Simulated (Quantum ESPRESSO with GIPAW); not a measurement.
**Solid-state NMR of Li2O by GIPAW**

Aim: the magnetic shielding of every site in Li2O.

Calculated with Quantum ESPRESSO with GIPAW 8.0dev (patched build); DFT, PBEsol, plane-wave PAW (pslibrary 1.0.0 recipes), scalar-relativistic, GIPAW; a patched development version of the program.

## Step 1: The starting structure

Symmetry: R-3m, No. 166, trigonal system. The conventional cell has a = 3.624 Å, b = 3.624 Å, c = 7.970 Å, α = 90.00°, β = 90.00°, γ = 120.00°. Nearest to O lie 8 Li at 1.97 to 2.20 Å. Nearest to Li lie 4 O at 1.97 to 2.20 Å. Farther neighbours and most contacts between anions are not listed.

The cell is an entry of the Crystallography Open Database; it need not be the form that is stable at ambient conditions.

This structure had its atoms relaxed beforehand (DFT, PBEsol, plane-wave PAW (pslibrary 1.0.0 recipes), Quantum ESPRESSO with GIPAW), starting from the database entry, since shieldings follow bond lengths closely.

## Step 2: Self-consistent run

First the ground state. The response equations take the occupied wavefunctions as exact, so conv_thr is set much tighter than for an energy. No empty states are asked for: the response is solved without them. The mesh has a spacing of 0.36 Å⁻¹ at most. The PAW files were made with ld1.x from the pslibrary 1.0.0 recipes, with GIPAW reconstruction switched on.

Input file scf.in:

```
&control
  calculation = 'scf'
  prefix = 'x'
  outdir = './tmp/'
  pseudo_dir = './'
/
&system
  ibrav = 0
  nat = 3
  ntyp = 2
  ecutwfc = 55
  ecutrho = 330
  nbnd = 6
/
&electrons
  conv_thr = 1.0d-10
  mixing_beta = 0.7
  electron_maxstep = 100
/
ATOMIC_SPECIES
  O 15.999 O.pbesol-n-kjpaw_psl.1.0.0-gipaw.UPF
  Li 6.940 Li.pbesol-sl-kjpaw_psl.1.0.0-gipaw.UPF
CELL_PARAMETERS angstrom
  1.81200000 1.04615869 2.65666667
  -1.81200000 1.04615869 2.65666667
  0.00000000 -2.09231738 2.65666667
ATOMIC_POSITIONS crystal
  O -0.00000000 0.00000000 0.00000000
  Li 0.75319343 0.75319343 0.75319343
  Li 0.24680657 0.24680657 0.24680657
K_POINTS automatic
  6 6 6 0 0 0
```

Command:

```sh
mpirun -np 4 pw.x -nk 4 -in scf.in > scf.out
```

The program printed:

```text
using ibrav=0 with symmetry is DISCOURAGED, use correct ibrav instead

     bravais-lattice index     =            0
     lattice parameter (alat)  =       6.3904  a.u.
     unit-cell volume          =     203.9110 (a.u.)^3
     number of atoms/cell      =            3
     number of atomic types    =            2
     number of electrons       =        12.00
     number of Kohn-Sham states=            6
     kinetic-energy cutoff     =      55.0000  Ry
     charge density cutoff     =     330.0000  Ry
     scf convergence threshold =      1.0E-10
     mixing beta               =       0.7000
     number of iterations used =            8  plain     mixing
     Exchange-correlation= SLA-PW-PSX-PSC
                           (   1   4  10   8   0   0   0)
[...]
O                 6.00    15.99900     O ( 1.00)
     Li                3.00     6.94000     Li( 1.00)

     12 Sym. Ops., with inversion, found
[...]
number of k points=    32
[...]
Dense  grid:    20693 G-vectors     FFT dimensions: (  40,  40,  40)

     Smooth grid:    11207 G-vectors     FFT dimensions: (  32,  32,  32)

     Check: negative core charge=   -0.000004

     Initial potential from superposition of free atoms

     starting charge      11.9904, renormalised to      12.0000
     Starting wfcs are   14 randomized atomic wfcs

     Self-consistent Calculation

     iteration #  1     ecut=    55.00 Ry     beta= 0.70
     Davidson diagonalization with overlap
     ethr =  1.00E-02,  avg # of iterations =  1.0

     total energy              =     -70.92631525 Ry
     estimated scf accuracy    <       0.54710526 Ry

     iteration #  2     ecut=    55.00 Ry     beta= 0.70
     Davidson diagonalization with overlap
     ethr =  4.56E-03,  avg # of iterations =  5.8

     total energy              =     -71.08300529 Ry
     estimated scf accuracy    <       0.96472212 Ry

     iteration #  3     ecut=    55.00 Ry     beta= 0.70
     Davidson diagonalization with overlap
     ethr =  4.56E-03,  avg # of iterations =  2.1

     total energy              =     -71.01527415 Ry
     estimated scf accuracy    <       0.20469486 Ry

[...]
total energy              =     -71.24520526 Ry
[...]
iteration # 44     ecut=    55.00 Ry     beta= 0.70
     Davidson diagonalization with overlap
     ethr =  6.88E-12,  avg # of iterations =  5.0

     total energy              =     -71.24520526 Ry
     estimated scf accuracy    <          1.1E-10 Ry

     iteration # 45     ecut=    55.00 Ry     beta= 0.70
     Davidson diagonalization with overlap
     ethr =  8.98E-13,  avg # of iterations =  2.7

     End of self-consistent calculation
     [one-electron energies left out]

!    total energy              =     -71.24520526 Ry
     total all-electron energy =      -180.107510 Ry
     estimated scf accuracy    <          2.7E-11 Ry

     The total energy is the sum of the following terms:
     one-electron contribution =     -30.58138652 Ry
     hartree contribution      =      17.40958695 Ry
     xc contribution           =     -14.45848833 Ry
     ewald contribution        =     -34.63907903 Ry
     one-center paw contrib.   =      -8.97583833 Ry

     convergence has been achieved in  45 iterations
[...]
JOB DONE.
```

Wall time 8.2 s (4 MPI ranks of Arm Neoverse V2, shared host); peak memory 0.25 GiB; 32 s of CPU time.

It converged in 45 cycles to an estimated accuracy of 3e-11 Ry, on 32 irreducible k-points.

## Step 3: GIPAW: job nmr

The job finds the current that a weak uniform field induces (applied as a long wave, q_gipaw) and the field that this current makes at each nucleus. On atoms with p or d valence electrons much of the paramagnetic part arises close to the nucleus, where the PAW partial waves rebuild the true states. pawproj makes the reconstruction use the PAW data sets' own projectors.

Input file nmr.in:

```
&inputgipaw
  job = 'nmr'
  prefix = 'x'
  tmp_dir = './tmp/'
  restart_mode = 'from_scratch'
  verbosity = 'low'
  q_gipaw = 0.01
  spline_ps = .true.
  conv_threshold = 1.0d-11
  use_nmr_macroscopic_shape = .false.
  pawproj(1) = .true.
  pawproj(2) = .true.
/
```

Command:

```sh
mpirun -np 4 gipaw.x -in nmr.in > nmr.out
```

The program printed:

```text
[banner, memory and clock lines left out]
[a note of our patched build left out]

     Parallelizing q-star over 1 images

     IMPORTANT: XC functional enforced from input :
     Exchange-correlation= PBESOL
                           (   1   4  10   8   0   0   0)
     Any further DFT definition will be discarded
     Please, verify this is what you really want

     Check: negative core charge=   -0.000004
[...]
WARNING: some symmetry operations do not permute x, y and z, so the susceptibility and the shape term are
     wrong: all shieldings move alike (in wurtzite BN nosym gave 13 and 6 ppm more at 3 and 6 points an axis).
     Run pw.x with nosym, and raise the mesh until the susceptibility stays

     alpha_pv=     85.5969 eV

     spline_ps is .false., expect some extrapolation errors

     q-space interpolation up to    66.00 Rydberg

     GIPAW job: nmr
     NMR macroscopic correction: no
[...]
Computing the magnetic susceptibility     isolve=0    ethr=  0.1000E-10
     Starting from scratch
     k-point #    1 of    32      pool #  1    cpu time:       0.3
[...]
End of magnetic susceptibility calculation

     f-sum rule (1st term):
            -9.2914         -0.0000         -0.0000
             0.0000         -9.2914         -0.0000
             0.0000         -0.0000         -9.3065

     f-sum rule (2nd term):
            -0.1154         -0.0000         -0.0000
            -0.0000         -0.1154         -0.0000
            -0.0000         -0.0000         -0.1005

     f-sum rule (should be    -9.4054):
            -9.4068         -0.0000         -0.0000
             0.0000         -9.4068         -0.0000
             0.0000         -0.0000         -9.4069

[... susceptibilities left out ...]
     Contributions to the NMR chemical shifts: -------------------------------

     Macroscopic shape contribution in ppm:                    0.00
             0.0000          0.0000          0.0000
             0.0000          0.0000          0.0000
             0.0000          0.0000          0.0000

     Core contribution in ppm:

     Atom  1  O   pos: (  0.000000  0.000000  0.000000)  core sigma:         270.50
     Atom  2  Li  pos: (  0.000000 -0.000000  1.775146)  core sigma:           0.00
     Atom  3  Li  pos: ( -0.000000 -0.000000  0.581680)  core sigma:           0.00

     Bare contribution in ppm:

     Atom  1  O   pos: (  0.000000  0.000000  0.000000)  bare sigma:          48.14
[...]
Atom  2  Li  pos: (  0.000000 -0.000000  1.775146)  bare sigma:          12.76
[...]
Atom  3  Li  pos: ( -0.000000 -0.000000  0.581680)  bare sigma:          12.76
[...]
Diamagnetic contribution in ppm:

     Atom  1  O   pos: (  0.000000  0.000000  0.000000)  dia sigma:          17.22
[...]
Atom  2  Li  pos: (  0.000000 -0.000000  1.775146)  dia sigma:          69.35
[...]
Atom  3  Li  pos: ( -0.000000 -0.000000  0.581680)  dia sigma:          69.35
[...]
Paramagnetic contribution in ppm:

     Atom  1  O   pos: (  0.000000  0.000000  0.000000)  para sigma:          63.27
[...]
Atom  2  Li  pos: (  0.000000 -0.000000  1.775146)  para sigma:          -2.78
[...]
Atom  3  Li  pos: ( -0.000000 -0.000000  0.581680)  para sigma:          -2.78
[...]
Paramagnetic US occ-occ contribution in ppm:

     Atom  1  O   pos: (  0.000000  0.000000  0.000000)  para_oo sigma:          -0.85
[...]
Atom  2  Li  pos: (  0.000000 -0.000000  1.775146)  para_oo sigma:          -0.01
[...]
Atom  3  Li  pos: ( -0.000000 -0.000000  0.581680)  para_oo sigma:          -0.01
[...]
Paramagnetic US L_R Q_R contribution in ppm:

     Atom  1  O   pos: (  0.000000  0.000000  0.000000)  para_lq sigma:        -222.58
[...]
Atom  2  Li  pos: (  0.000000 -0.000000  1.775146)  para_lq sigma:          -0.25
[...]
Atom  3  Li  pos: ( -0.000000 -0.000000  0.581680)  para_lq sigma:          -0.25
[...]
Total NMR chemical shifts in ppm: ---------------------------------------
     (adopting the Simpson convention for anisotropy and asymmetry)-----------

     Atom  1  O   pos: (  0.000000  0.000000  0.000000)  Total sigma:         175.71
           178.2658          0.0000         -0.0000
             0.0000        178.2658          0.0000
             0.0000          0.0000        170.5990

     O       1    anisotropy:     -7.67    eta:    0.0000
[...]
Atom  2  Li  pos: (  0.000000 -0.000000  1.775146)  Total sigma:          79.07
            77.8748          0.0000          0.0000
             0.0000         77.8748          0.0000
             0.0000          0.0000         81.4483

     Li      2    anisotropy:      3.57    eta:    0.0000
[...]
Atom  3  Li  pos: ( -0.000000 -0.000000  0.581680)  Total sigma:          79.07
[... its tensor is left out ...]
```

Run time: 29 s. Hardware: 4 MPI ranks; peak memory 0.19 GiB; 1.9 min of CPU time.

The f-sum rule is met to 0.0015 of 9.4 (0.02 %). Converged shieldings require that this miss be small, but a small miss does not prove them. gipaw.x warns that with these symmetry operations the susceptibility and the shape term are unreliable; the other terms are not touched.

From the symmetric part of each tensor, with principal values σ11 ≤ σ22 ≤ σ33: σ_iso is their mean, the span is σ33 − σ11 and the skew 3(σ_iso − σ22)/span. (gipaw.x prints an anisotropy in another convention.)

```csv
site,atom no.,atoms in cell,σ_iso (ppm),span (ppm),skew
O,1,1,175.7,7.7,-1.00
Li,2,2,79.07,3.57,1.00
```

The macroscopic shape term is switched off. For a spherical sample the valence susceptibility of this run would add about 5 ppm to every site, a rough estimate, since the susceptibility converges slowly and lacks part of the PAW terms, above all in hexagonal and trigonal cells. Differences within the crystal don't depend on it, but shieldings of different compounds can't be compared to better than a few ppm without it.

An axis of order three or more runs through O and Li, so two principal values coincide and the skew is ±1. In this run the largest span is that of O (site symmetry -3m), with principal values 170.6, 178.3 and 178.3 ppm.

How the isotropic values are made up (ppm). The core part is that of the free atom's core; bare is the current of the smooth valence states; the last two are what the PAW spheres add to the diamagnetic and the paramagnetic current:

```csv
site,core,bare,"reconstruction, dia","reconstruction, para"
O,270.5,48.1,17.2,-160.2
Li,0.0,12.8,69.4,-3.0
```

7Li and 17O also have a quadrupolar coupling here. It is not given: on PAW files the efg job of this gipaw.x leaves out the augmentation charge of neighbouring atoms and can miss by tens of per cent.

## Step 4: From shieldings to shifts

A shielding is counted from the bare nucleus and a shift from a reference compound, with the opposite sign. Here the reference is a mean over several measured solids, with the slope held at one.

To turn shieldings into shifts, lines fitted to measured solids are used. 7Li: δ = (87.62 − σ), zero at aqueous Li+, fitted to 7 measured values, from Li2CO3, Li2S, Li2Si2O5, LiBr, LiCl, LiF and LiPF6, with a scatter of 0.91 ppm r.m.s. (this compound left out), with σ taken with the shape term of a sphere (5.5 ppm here). Kinds of site that fitted badly were split off after the misses were seen, so the scatter is that of the points kept.

Covalently bonded atoms count as neighbours within 1.18 times the sum of their radii. Otherwise a cation's neighbours lie within 1.2 times its shortest bond (1.3 for large cations, each anion's radius taken off where they differ), and an anion's are the cations that count it.

```csv
site,atom no.,atoms in cell,surroundings,bonds (Å),δ_iso (ppm)
O,1,1,bound to Li8,1.97 to 2.20,-
Li,2,2,LiO4,1.97 to 2.20,3.07
```

## Step 5: Outcome

```json
{
  "7Li shift": "3.07 ppm",
  "17O shielding without shape term": "175.7 ppm"
}
```

What this shows: 7Li has one site (LiO4), with isotropic shift 3.07 ppm. No sound run at another cutoff or mesh is at hand, so convergence rests on the f-sum rule and on experience with these files. This build of gipaw.x prints that it is not audited and that its numbers are no references by themselves. It also reports spline_ps as false although the input sets it; why was not traced. The sphere term behind these shifts is unreliable in hexagonal and trigonal cells, by up to a few ppm. pw.x warned of eigenvalues not converged in some cycles of 3 ground-state runs, which then met the threshold.

[Banner, clock, file and message-heading lines were taken out of the pw.x and gipaw.x logs.]

[Logs are printed without paths, hosts, clocks, repeated set-up lines and the standing remarks that a program may print on its own settings, such as how far it seeks lower states.]

[Hosts, paths, dates, database ids (printed as entryN), source tags and the programs' standing remarks are cut or masked in the printed files.]

[Where no reference line passes its bar on scatter, no shift is given, so a measured shift of this compound may stand uncompared.]
